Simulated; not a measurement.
# Magnetic state of EuCuBi from several starts, part 2 of 2

A self-consistent run ends on one state, which hangs on the start. Several orders of EuCuBi are therefore started and their energies compared.

Plane-wave spin-polarised DFT; first run at PBE with U = 6 eV on Eu f; each input names its own settings.

So far, largest site moment (μB): step 2 (start 1: ferro ++) 6.96; step 3 (start 2: antiferro +−) 6.98; step 4 (start 3: antiferro q=(0,0,1/2) +−+−) 6.97.

## (5) Run 4 (antiferro q=(0,1/2,0) +−−+)

Level of this step: PBE with U = 6 eV on Eu f; plane-wave spin-polarised DFT, collinear, PAW, self-consistent single point; PAW set soft_1.

The density is converged from the given moments; the state reached depends on that start.

The cell is doubled to 12 atoms to hold this order.

This run holds the same structure in another cell (b 4.668 → 9.336 Å, c 17.175 → 8.587 Å).

File input.yaml:

```yaml
crystal:
  lattice:
    - [4.6680521653, 0.0, 0.0]
    - [-4.6680521654, 8.0853035228, 0.0]
    - [0.0, 0.0, 8.587256]
  atoms:
    - { symbol: Eu, position: [0.0, 0.0, 0.5], spin: 7.0 }
    - { symbol: Eu, position: [0.0, 0.5, 0.5], spin: -7.0 }
    - { symbol: Eu, position: [0.0, 0.0, 0.0], spin: -7.0 }
    - { symbol: Eu, position: [0.0, 0.5, 0.0], spin: 7.0 }
    - { symbol: Cu, position: [0.33333333, 0.333333335, 0.75] }
    - { symbol: Cu, position: [0.33333333, 0.833333335, 0.75] }
    - { symbol: Cu, position: [0.66666667, 0.166666665, 0.25] }
    - { symbol: Cu, position: [0.66666667, 0.666666665, 0.25] }
    - { symbol: Bi, position: [0.66666667, 0.166666665, 0.75] }
    - { symbol: Bi, position: [0.66666667, 0.666666665, 0.75] }
    - { symbol: Bi, position: [0.33333333, 0.333333335, 0.25] }
    - { symbol: Bi, position: [0.33333333, 0.833333335, 0.25] }
magnetization:
  spin_polarized: true
kpoints:
  mp_grid: { grid: [8, 4, 4] }
hamiltonian:
  xc: pbe
  hubbard:
    sites: [{ species: Eu, l: f, u_eff: 6.0 }]
    projectors: ortho-atomic
  pseudopotentials: { kind: paw, paw: { folder: soft_1 } }
scf:
  occupations: { method: fermi_dirac, width: 0.05 }
  lower_state_search: "off"
checkpoint:
  write: ground.run
  compress: false
  write_wavefunctions: false
  write_every: 100000
```

On the command line:

```sh
dft run input.yaml --threads 4 --pin off --max-ram 15360MiB --backend cpu --events-out ev --progress --plain --runs-dir out
```

Numbers of over 12 decimals in the logs are rounded to 6 here.

Log:

```text
[...]
Crystal: 12 atoms, lattice volume = 324.106 Å³
Basis set: ecut = 420 eV, 6341 PW (Γ)
Bands: 140, of which v1, the nominal top of the filled ones, is band 102 counted from 1 (101 counted from 0)
Symmetry: 8 space group operations
[...]
k-points: 39 of 128
[...]
Starting moments: Σ|m| = 28 μB on 4 of 12 sites
[...]
Free energy (F): -111170.682588 eV
[...]
Internal energy: -111170.674857 eV  (E = F + TS)
E sigma→0 (E₀):  -111170.678723 eV
Entropy (-TS):   -0.007732 eV (-0.644 meV/atom)
Fermi energy:    11.554176 eV
[...]
Occupation matrices written to <dir>
[key lines of the parts left out:]
SCF converged after 16 iterations
Magnetization: 0.0000 μB (102.0000 up, 102.0000 down)
```

Elapsed: 60 s, on 4 threads of Arm Neoverse V1, shared host; peak memory 3.1 GiB; 4 min of CPU time.

The run ends antiferromagnetic, with moments up to 6.97 μB.

## (6) Order 5, typed as antiferro q=(0,1/2,0) +−+−

A self-consistent run from these starting moments shows which magnetic state they lead to.

The cell is doubled to 12 atoms to hold this order.

input.yaml: that of step 5 with these lines changed.

```diff
@@ -8,4 +8,4 @@
     - { symbol: Eu, position: [0.0, 0.5, 0.5], spin: -7.0 }
-    - { symbol: Eu, position: [0.0, 0.0, 0.0], spin: -7.0 }
-    - { symbol: Eu, position: [0.0, 0.5, 0.0], spin: 7.0 }
+    - { symbol: Eu, position: [0.0, 0.0, 0.0], spin: 7.0 }
+    - { symbol: Eu, position: [0.0, 0.5, 0.0], spin: -7.0 }
     - { symbol: Cu, position: [0.33333333, 0.333333335, 0.75] }
```

Log:

```text
[...]
Crystal: 12 atoms, lattice volume = 324.106 Å³
Basis set: ecut = 420 eV, 6341 PW (Γ)
Bands: 140, of which v1, the nominal top of the filled ones, is band 102 counted from 1 (101 counted from 0)
Symmetry: 8 space group operations
[...]
k-points: 39 of 128
[...]
Starting moments: Σ|m| = 28 μB on 4 of 12 sites
[...]
Free energy (F): -111170.689366 eV
[...]
Internal energy: -111170.681759 eV  (E = F + TS)
E sigma→0 (E₀):  -111170.685562 eV
Entropy (-TS):   -0.007607 eV (-0.634 meV/atom)
Fermi energy:    11.545344 eV
[...]
Occupation matrices written to <dir>
[key lines of the parts left out:]
SCF converged after 16 iterations
Magnetization: 0.0000 μB (102.0000 up, 102.0000 down)
```

Wall time 61 s (4 threads); peak memory 3.1 GiB; 4 min of CPU time.

The run ends antiferromagnetic, with moments up to 6.97 μB, 0.547 meV an atom below the first run in free energy.

## (7) Ranking

Lowest of the starts tried; no proof of the ground state. Ranking, by row:

```csv
typed order,final state,order kept,energy over the lowest (meV an atom),energy (meV a magnetic atom),largest moment (μB),net moment (μB a cell),atoms
"antiferro q=(0,1/2,0) +-+-",antiferromagnetic,yes,0,0,6.974,0,12
antiferro +-,antiferromagnetic,yes,0.078,0.235,6.976,0,6
"antiferro q=(0,0,1/2) +-+-",antiferromagnetic,yes,0.101,0.302,6.971,0,12
ferro ++,ferromagnetic,yes,0.547,1.642,6.961,14.04,6
"antiferro q=(0,1/2,0) +--+",antiferromagnetic,yes,0.565,1.694,6.97,0,12
```

## (8) Against a Heisenberg model

Couplings from a run on the lowest state (constrained moments), the nearest shells, then any above a tenth of the largest J:

```csv
pair,distance (Å),mean J (meV),range within the shell (meV)
Eu–Eu,4.29,0.217,0
Eu–Eu,4.67,0.0704,0.060
Eu–Eu,6.34,-0.123,0.027
Eu–Eu,8.09,-0.0412,0
Eu–Eu,8.59,0.0239,0
Eu–Eu,9.15,0.0284,0
Eu–Eu,9.34,0.0247,0
Eu–Eu,9.77,-0.0144,0
```

With E = −Σ J e·e over ordered pairs, summed pair by pair out to 10.28 Å, the orders cost (meV a magnetic atom):

```csv
typed order,self-consistent,from the couplings
"antiferro q=(0,1/2,0) +-+-",0.0,0.0
antiferro +-,0.2,0.7
"antiferro q=(0,0,1/2) +-+-",0.3,1.0
ferro ++,1.6,1.8
"antiferro q=(0,1/2,0) +--+",1.7,2.2
```

## (9) Summary of results

| Quantity | Value |
| --- | --- |
| lowest state found | antiferromagnetic (typed antiferro q=(0,1/2,0) +−+−) |
| largest site moment in that state | 6.97 μB |
| net moment a cell in that state | 0 μB |
| next state | antiferromagnetic, 0.235 meV a magnetic atom higher |

What this shows: Of the runs that finished, the antiferromagnetic state from the start «antiferro q=(0,1/2,0) +−+−» lies lowest, with moments up to 6.97 μB, 0.23 meV a magnetic atom below the next, another antiferromagnetic state. The two lowest states lie so close that the mesh, the functional or spin–orbit coupling could swap them. The moments on Eu change by no more than 1 % between the orders, so they keep their size. The couplings rank the orders as the self-consistent runs do; the largest miss is 0.705 meV, on an order at 0.302 meV. These are free energies at a smearing of 0.05 eV; extrapolated to zero width the step to the next state is 0.297 meV a magnetic atom.

Caveats: Only free energies at a smearing of 0.05 eV are compared; with states at the Fermi level the differences shift at zero width. Only 5 distinct collinear end states were compared; further patterns, canted and longer-period orders are not in the ranking. The cell is a computed entry of a database, at its computed volume; whether it is the phase that this substance takes at low temperature was not checked, so the results belong to this structure alone. The program's own search for lower states was off in the run that this rests on. The 4f shell is half filled, so it carries no orbital moment to first order.

[Logs and program files are shortened in this print: banners, set-up blocks, solver, clock and traceback lines can be left out without a mark of their own.]

[Logs are printed without paths, hosts, clocks, repeated set-up lines and the standing remarks that a program may print on its own settings, such as how far it seeks lower states.]

[Hosts, paths, dates, database ids (printed as entryN), source tags and the programs' standing remarks are cut or masked in the printed files.]

[Where a cell is said to come from a database of computed structures, the database is the Materials Project.]
